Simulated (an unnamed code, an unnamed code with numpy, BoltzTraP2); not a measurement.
# Strain and the band edges of LaN, part 2 of 2

What does a small strain do to the gap and valleys of LaN? The cell was relaxed beforehand at this level; its volume lies 5.1 % under that of the starting entry.

unnamed code; DFT LDA, scalar-relativistic, plane waves, PAW.

So far. Step 5 (Strained cell: uniform, -0.5 %): The pressure is 1.63 GPa.

**8. Strained cell: along z, +0.5 % (continued)**

From the run's Fermi level; bands 1 to 16 are filled. Levels at the listed points:

```tsv
k1	k2	k3	band 14 (eV)	band 15 (eV)	band 16 (eV)	band 17 (eV)	band 18 (eV)	band 19 (eV)
0	0	0	-2.383	-2.092	-0.9183	0.4633	2.076	2.076
0.3333	0.3333	0	-1.714	-1.714	-0.4634	0.8352	1.43	2.568
-0.3983	0.3983	0	-1.571	-1.301	-1.04	0.8744	1.933	1.947
0	-0.3983	0	-1.571	-1.301	-1.04	0.8744	1.933	1.947
-0.3983	0	0	-1.571	-1.301	-1.04	0.8744	1.933	1.947
0.3333	0.3333	0	-1.714	-1.714	-0.4634	0.8352	1.43	2.568
```

**9. Strained cell: along z, -0.5 %**

The opposite sign, so that central differences cancel the even orders.

The cell differs from the one that the last finished run ended in (c 5.749 → 5.691 Å).

File input.yaml:

```yaml
crystal:
  lattice:
    - [4.1008591589, -2.862e-07, 0.0]
    - [-2.0504293316, 3.5514483521, 0.0]
    - [0.0, 0.0, 5.6913832881]
  atoms:
    - { symbol: La, position: [0.3333333333, 0.6666666667, 0.9927336535] }
    - { symbol: La, position: [0.6666666667, 0.3333333333, 0.4927336535] }
    - { symbol: "N", position: [0.3333333333, 0.6666666667, 0.4172663465] }
    - { symbol: "N", position: [0.6666666667, 0.3333333333, 0.9172663465] }
kpoints:
  mp_grid: { grid: [6, 6, 4] }
hamiltonian:
  xc: lda
scf:
  occupations: { method: gaussian, width: 0.01 }
  n_extra_bands: 7
output:
  forces: true
  stress: true
  eigenvalues: true
  eigenstates:
    kpoints:
      - [0.0, 0.0, 0.0]
      - [0.333333333, 0.333333333, 0.0]
      - [-0.398300663, 0.398300663, 0.0]
      - [0.0, -0.398300663, 0.0]
      - [-0.398300663, 0.0, 0.0]
      - [0.333333333, 0.333333333, 0.0]
  write_potential: true
  volumetric_format: npy
relax:
  adjacent_minimum: "off"
  f_tol: 0.002
  max_steps: 30
```

Launch:

```sh
> dft run input.yaml --threads 2 --pin off --max-ram 5120MiB --backend cpu --events-out ev --progress --plain --runs-dir out
```

Numbers of over 12 decimals in the logs are rounded to 6 here.

Output:

```text
[...]
Crystal: 4 atoms, lattice volume = 82.889 Å³
Basis set: ecut = 420 eV, 1639 PW (Γ)
Bands: 23, of which v1, the nominal top of the filled ones, is band 16 counted from 1 (15 counted from 0)
Symmetry: 12 space group operations
[...]
k-points: 21 of 144 (time reversal used)
[...]
--- Relaxed structure (3 steps of the walk, 3 accepted, 0 SCFs on fresh bases) ---
  F+E_penalty+E_count = -12905.37540813 eV   max|allowed force component| = 7.163e-4 eV/Å
  atoms:
    - { symbol: La, position: [0.333333, 0.666667, 0.991758] }
    - { symbol: La, position: [0.666667, 0.333333, 0.491758] }
    - { symbol: N, position: [0.333333, 0.666667, 0.418242] }
    - { symbol: N, position: [0.666667, 0.333333, 0.918242] }
[key lines of the parts left out:]
SCF converged after 4 iterations
Free energy (F): -12905.375408 eV
Fermi energy:    10.568102 eV
P = ⅓ Tr σ = 0.4501 GPa (4.501 kbar)
```

The job ended after 3.6 s (2 threads of Intel Xeon 6975P-C (Granite Rapids), shared host; peak memory 0.4 GiB; 6.8 s of CPU time).

From the run's Fermi level; bands 1 to 16 are filled. Levels at the listed points:

```tsv
k1	k2	k3	band 14 (eV)	band 15 (eV)	band 16 (eV)	band 17 (eV)	band 18 (eV)	band 19 (eV)
0	0	0	-2.426	-2.076	-0.8895	0.4629	2.021	2.021
0.3333	0.3333	0	-1.733	-1.733	-0.4629	0.7769	1.308	2.635
-0.3983	0.3983	0	-1.607	-1.327	-1.064	0.8498	1.847	1.894
0	-0.3983	0	-1.607	-1.327	-1.064	0.8498	1.847	1.894
-0.3983	0	0	-1.607	-1.327	-1.064	0.8498	1.847	1.894
0.3333	0.3333	0	-1.733	-1.733	-0.4629	0.7769	1.308	2.635
```

**10. Deformation potentials**

Levels of different cells share no zero. Differences between bands need none; single edges are taken against the potential at the nuclei and a deep semicore band.

This step: DFT LDA, scalar-relativistic, plane waves, PAW (unnamed code with numpy post-processing).

Numbers from this step:

```yaml
modulus_for_uniform_scaling_voigt: 104.8 GPa
conduction_volume_potential: 1.787 eV, from the deepest semicore band
valence_volume_potential: -0.683 eV, from the deepest semicore band
longitudinal_constants: 138, 138, 90 GPa, along x, y and z of the run's Cartesian frame, ions relaxed
effective_acoustic_potentials: 2.22, 0.72 eV, electrons and holes, as the scattering model takes them: the volume part, with a shear part where a uniaxial potential or b and d were obtained; below cubic symmetry the r.m.s. over the strain directions that were run, each counted once
bulk_modulus: 89.8 GPa
volume_deformation_potential_of_the_gap: 2.47 eV, dE_gap/dlnV
pressure_coefficient_of_the_gap: -3.6 meV/GPa
```

Central differences at +-0.005; hydro per unit volume strain; mean over a degenerate set; potential at the nuclei: smooth potential under a Gaussian of 0.2 Å, mean over atoms; neither reference gives absolute potentials. Deformation, by row:

```tsv
strain	band	point	kx (Å⁻¹)	ky (Å⁻¹)	kz (Å⁻¹)	dE/d(strain), from the electrostatic potential at the nuclei (eV)	the same from the deepest semicore band (eV)	lowest branch less the mean (eV)	highest branch less the mean (eV)
hydro	conduction	Γ	0	0	0	1.404	1.787	-	-
hydro	conduction	K	-1.021	0	0	3.252	3.635	-	-
hydro	conduction	(0,0.4,0)	-0.61	0.352	0	2.843	3.226	-	-
hydro	valence	K	-1.021	0	0	-1.066	-0.683	-	-
xx	conduction	Γ	0	0	0	2.491	3.053	-	-
xx	conduction	K	-1.021	0	0	2.369	2.931	-	-
xx	conduction	(0,0.4,0)	-0.61	0.352	0	3.342	3.904	-	-
xx	conduction	(0,0.4,0)	0	-0.705	0	3.638	4.2	-	-
xx	valence	K	-1.021	0	0	-1.156	-0.595	-	-
zz	conduction	Γ	0	0	0	-0.776	-0.741	-	-
zz	conduction	K	-1.021	0	0	5.007	5.042	-	-
zz	conduction	(0,0.4,0)	-0.61	0.352	0	1.639	1.674	-	-
zz	valence	K	-1.021	0	0	-0.869	-0.834	-	-
```

One per cent more volume, by uniform scaling, moves the gap of 0.93 eV by +25 meV.

**11. Outcome**

```yaml
modulus_for_uniform_scaling_voigt: 104.8 GPa
conduction_volume_potential: 1.787 eV, from the deepest semicore band
valence_volume_potential: -0.683 eV, from the deepest semicore band
longitudinal_constants: 138, 138, 90 GPa, along x, y and z of the run's Cartesian frame, ions relaxed
effective_acoustic_potentials: 2.22, 0.72 eV, electrons and holes, as the scattering model takes them: the volume part, with a shear part where a uniaxial potential or b and d were obtained; below cubic symmetry the r.m.s. over the strain directions that were run, each counted once
bulk_modulus: 89.8 GPa
volume_deformation_potential_of_the_gap: 2.47 eV, dE_gap/dlnV
pressure_coefficient_of_the_gap: -3.6 meV/GPa
```

**Reading.** The gap changes by 2.47 eV per unit of uniform volume strain, and by -4 meV per GPa of hydrostatic pressure. Uniform shrinking of the cell narrows the gap. Pressure strains the axes unevenly, so the pressure coefficient follows from the strain along each axis and is not the volume potential over the bulk modulus. Differences between bands need no reference. Shifts of a single edge depend on the reference, and neither one used here is absolute. Spin–orbit coupling is left out, which can shift and split bands of the heavier elements. Heavy hole masses rest on level differences of a few meV, which the changing plane-wave count disturbs at this cutoff; they can be off by a quarter. Below cubic symmetry pressure strains the axes unequally, so the pressure coefficient is built from the potentials along the axes and differs from −a/B.

[Launcher and loader lines and one remark on files are left out of these logs.]

[Logs are printed without paths, hosts, clocks, repeated set-up lines and the standing remarks that a program may print on its own settings, such as how far it seeks lower states.]

[Hosts, paths, dates, database ids (printed as entryN), source tags and the programs' standing remarks are cut or masked in the printed files.]
